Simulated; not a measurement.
# V_S (−1) in a 192-atom cell of Li2S (Fm-3m), part 2 of 2

How does the lattice of Li2S (Fm-3m) respond to V_S at charge −1, and which states lie at the filling edge? The model is a cell of 192 host atoms with 1 S taken out.

Plane-wave PAW DFT, PBEsol and HSE06 form with 0.3 exact exchange; relaxation and single points of a defect supercell at fixed charge in a uniform background.

So far. Step 3 (Single point on the relaxed structure): Under PBEsol at the zone centre alone, the highest filled state is spin up, spread over 181 of 191 atoms, and the lowest empty one, 0.07 eV above it, is spin up, spread over 181 of 191 atoms.

In doubt: the hybrid run may have settled on a false gap or state (step 4), so the values of those runs are not to be relied on; a hybrid run on one k-point, which bears on gaps, levels and energies.

**4. Geometry, HSE06 form with 0.3 exact exchange (continued)**

Level of this step: plane-wave PAW DFT, HSE06 form with 0.3 exact exchange; relaxation of all atoms of a supercell at fixed charge in a uniform background.

No atom moved by 0.005 Å in the relaxation.

The largest force component ends at 0.0224 eV/Å, within the tolerance of 0.03 eV/Å.

**5. Levels and charges at this geometry**

Exact exchange opens the gap and lessens the self-interaction that spreads bound carriers; this run is a single point that starts from the saved hybrid relaxation. This run also reports how far each state near the gap is spread, and the spin density at the nuclei.

Contents of qm1_M1.hyb/input.yaml:

```yaml
crystal:
  checkpoint: "../qm1_M1.hrelax.run"
  host: checkpoint
total_charge: -1
basis:
  ecutwfc: 420
  xc_grid: 2
hamiltonian:
  xc: { preset: hse06, exx: 0.3 }
kpoints:
  mp_grid: { grid: [1, 1, 1] }
magnetization:
  spin_polarized: true
  initial_magnetization: 1
  spin_locking: { lock_magnetization: hard }
scf:
  occupations: { method: fermi_dirac, width: 0.01 }
  max_iter: 100
output:
  forces: true
  charged_corrections:
    epsilon: 3.96
    static_epsilon: 7.46
    defect_position: [0.5, 0.5, 0.5]
  eigenvalues: true
  eigenstates: { localisation: true }
  efg: {}
checkpoint:
  read: "../qm1_M1.hrelax.run"
  write: "../qm1_M1.hyb.run"
  compress: false
  write_wavefunctions: false
  write_every: 100000
```

The run is started by

```
$ dft run input.yaml --threads 32 --pin off --max-ram 131891MiB --backend cuda --events-out ev --progress --plain --runs-dir out
```

Numbers of over 12 decimals in the logs are rounded to 6 here.

What it wrote:

```text
[...]
Warning: checkpoint.read: where the exact-exchange loop starts from the saved orbitals it accepts no state on its first cycle, because this run fills its levels by another recipe than the state's run did (scf.occupations, or the total moment that [...]
[...]
Crystal: 191 atoms, lattice volume = 2893.281 Å³
Basis set: ecut = 420 eV, 56833 PW (Γ), exchange–correlation on 216×216×216 points (8 copies of the dense FFT grid, shifted against one another)
Bands: 573, of which v1, the nominal top of the filled ones, is band 382 counted from 1 (381 counted from 0)
Symmetry: 1 space group operations
[...]
k-points: 1
[...]
Stability of the state it starts from, as read at its close in the collinear treatment: not read, because the functional holds exact exchange (a hybrid, or Hartree-Fock), whose exchange loop this test does not read (fock_operator); its run was given moments
[...]
SCF 2 converged in 5 iterations: F = -83345.142024 eV  dr2 = 1.25e-10
[...]
Magnetization: 1.0000 μB (382.0000 up, 381.0000 down)
Absolute magnetization: 1.2491 μB (∫|ρ↑−ρ↓|, with the PAW one-centre terms)
[...]
Per-site moments (μB) at R_I (Å): [(0.00146674, 1.008858), (0.00149241, 1.008508), (-0.00192029, 1.008440), [... 6 left out ...]
Free energy (F): -83345.142024 eV
[...]
Internal energy: -83345.142006 eV  (E = F + TS)
E sigma→0 (E₀):  -83345.142015 eV
Entropy (-TS):   -0.000018 eV (-0.000 meV/atom)
Fermi energy:    5.989728 (↑ 5.990606, ↓ 5.102798) eV
[...]
--- Forces (eV/Å), atoms counted from 1 ---
  atom   1  Li     0.00155329    -0.00219759     0.00114078
  atom   2  Li    -0.00005259     0.00197565    -0.00112545
  [... 4 atoms left out ...]
  [... 185 more lines of this table ...]
  max |Σ_I F_I| component: 5.25e-5 eV/Å
[...]
E_corr1          = +0.368527  (monopole, q²α_M/2εL)
[...]
--- Band table (eV) ---
[...]
```

The job ended after 34 s (1 × NVIDIA GB200 with 32 threads of Arm Neoverse V2, shared host; peak memory 4.2 GiB).

Under HSE06 form with 0.3 exact exchange at the zone centre alone the largest force component on this structure is 0.02 eV/Å.

Under HSE06 form with 0.3 exact exchange at the zone centre alone, the highest filled state is spin up, spread over 180 of 191 atoms, and the lowest empty one, 0.19 eV above it, is spin up, spread over 181 of 191 atoms.

The largest moments in the atoms' spheres: S3 0.00, S27 0.00, S105 0.00, S66 0.00, S191 0.00, S33 0.00 μB.

Contact couplings A = (2/3) μ0 ge μB gN μN ρs / (2S h), for each element's most abundant magnetic isotope:

| atom | isotope | distance from the centre (Å) | contact spin density (e/Å³) | A (MHz) |
| --- | --- | --- | --- | --- |
| S15 | 33S | 8.94 | 0.251 | 12.8 |
| S39 | 33S | 8.94 | 0.251 | 12.8 |
| S60 | 33S | 8.94 | 0.251 | 12.8 |
| S149 | 33S | 8.94 | 0.251 | 12.8 |
| S179 | 33S | 6.93 | 0.247 | 12.6 |

**6. Results**

```yaml
charge: −1
total_moment: 1.00 μB, locked in the input
energy_gained_in_the_first_finished_relaxation_of_this_state_as_set_up: 1.02 eV, from the randomly displaced start
largest_displacement_from_the_ideal_sites_pbesol: 0.02 Å
atoms_nearest_to_the_centre_pbesol: Li 2.46, Li 2.46, Li 2.46, Li 2.46, Li 2.47, Li 2.47, Li 2.47, Li 2.47 Å
highest_filled_state_at_the_first_k_point_pbesol_zone_centre_alone: spin up, spread over 181 of 191 atoms
lowest_empty_state_at_the_first_k_point_pbesol_zone_centre_alone: 0.07 eV above it, spin up, spread over 181 of 191 atoms
largest_moment_in_an_atom_s_sphere_pbesol_zone_centre_alone: 0.00 μB on S3, 11.3 Å from the centre; 7 or more others come within a tenth of that
highest_filled_state_at_the_first_k_point_hse06_form_with_0p3_exact_exchange_zone_centre_alone: spin up, spread over 180 of 191 atoms
lowest_empty_state_at_the_first_k_point_hse06_form_with_0p3_exact_exchange_zone_centre_alone: 0.19 eV above it, spin up, spread over 181 of 191 atoms
largest_moment_in_an_atom_s_sphere_hse06_form_with_0p3_exact_exchange_zone_centre_alone: 0.00 μB on S3, 11.3 Å from the centre; 7 or more others come within a tenth of that
```

What this shows: At charge −1 the cell relaxes by 1.02 eV from its start (a figure that depends in part on that start) in its first finished relaxation; after the last one (PBEsol) atoms stand up to 0.02 Å from the ideal sites; at the first k-point (PBEsol, zone centre alone) the highest filled state is spread over 181 of 191 atoms and the lowest empty one lies 0.07 eV above it. The energy fell by 1.018 eV from the randomly displaced start; against the sites as typed, Li64 ends farthest off, by 0.02 Å. Under PBEsol at the zone centre alone, the place-levels run that reads this state adds a band-filling term of -0.06 eV, which it does where it finds carriers beyond a band edge of the host. Under PBEsol the spin or a carrier reads as spread out; as far as it is, those hyperfine couplings shrink as the cell grows and aren't those of a centre alone. The forces under HSE06 form with 0.3 exact exchange were under the tolerance (0.03 eV/Å) from the start, so no atom moved. Under HSE06 form with 0.3 exact exchange the spin or a carrier reads as spread out; as far as it is, those hyperfine couplings shrink as the cell grows and aren't those of a centre alone. Keep in mind (PBEsol results): PBEsol makes the gap too small and tends to spread out bound carriers.

[Logs are printed without paths, hosts, clocks, repeated set-up lines and the standing remarks that a program may print on its own settings, such as how far it seeks lower states.]

[Hosts, paths, dates, database ids (printed as entryN), source tags and the programs' standing remarks are cut or masked in the printed files.]

[A defect's name tells the site on which it was built; relaxed atoms can leave that site.]

[For some hosts the program warned that the k-mesh of the response run may be too coarse for force constants and the static dielectric constant; such warnings are not shown here.]
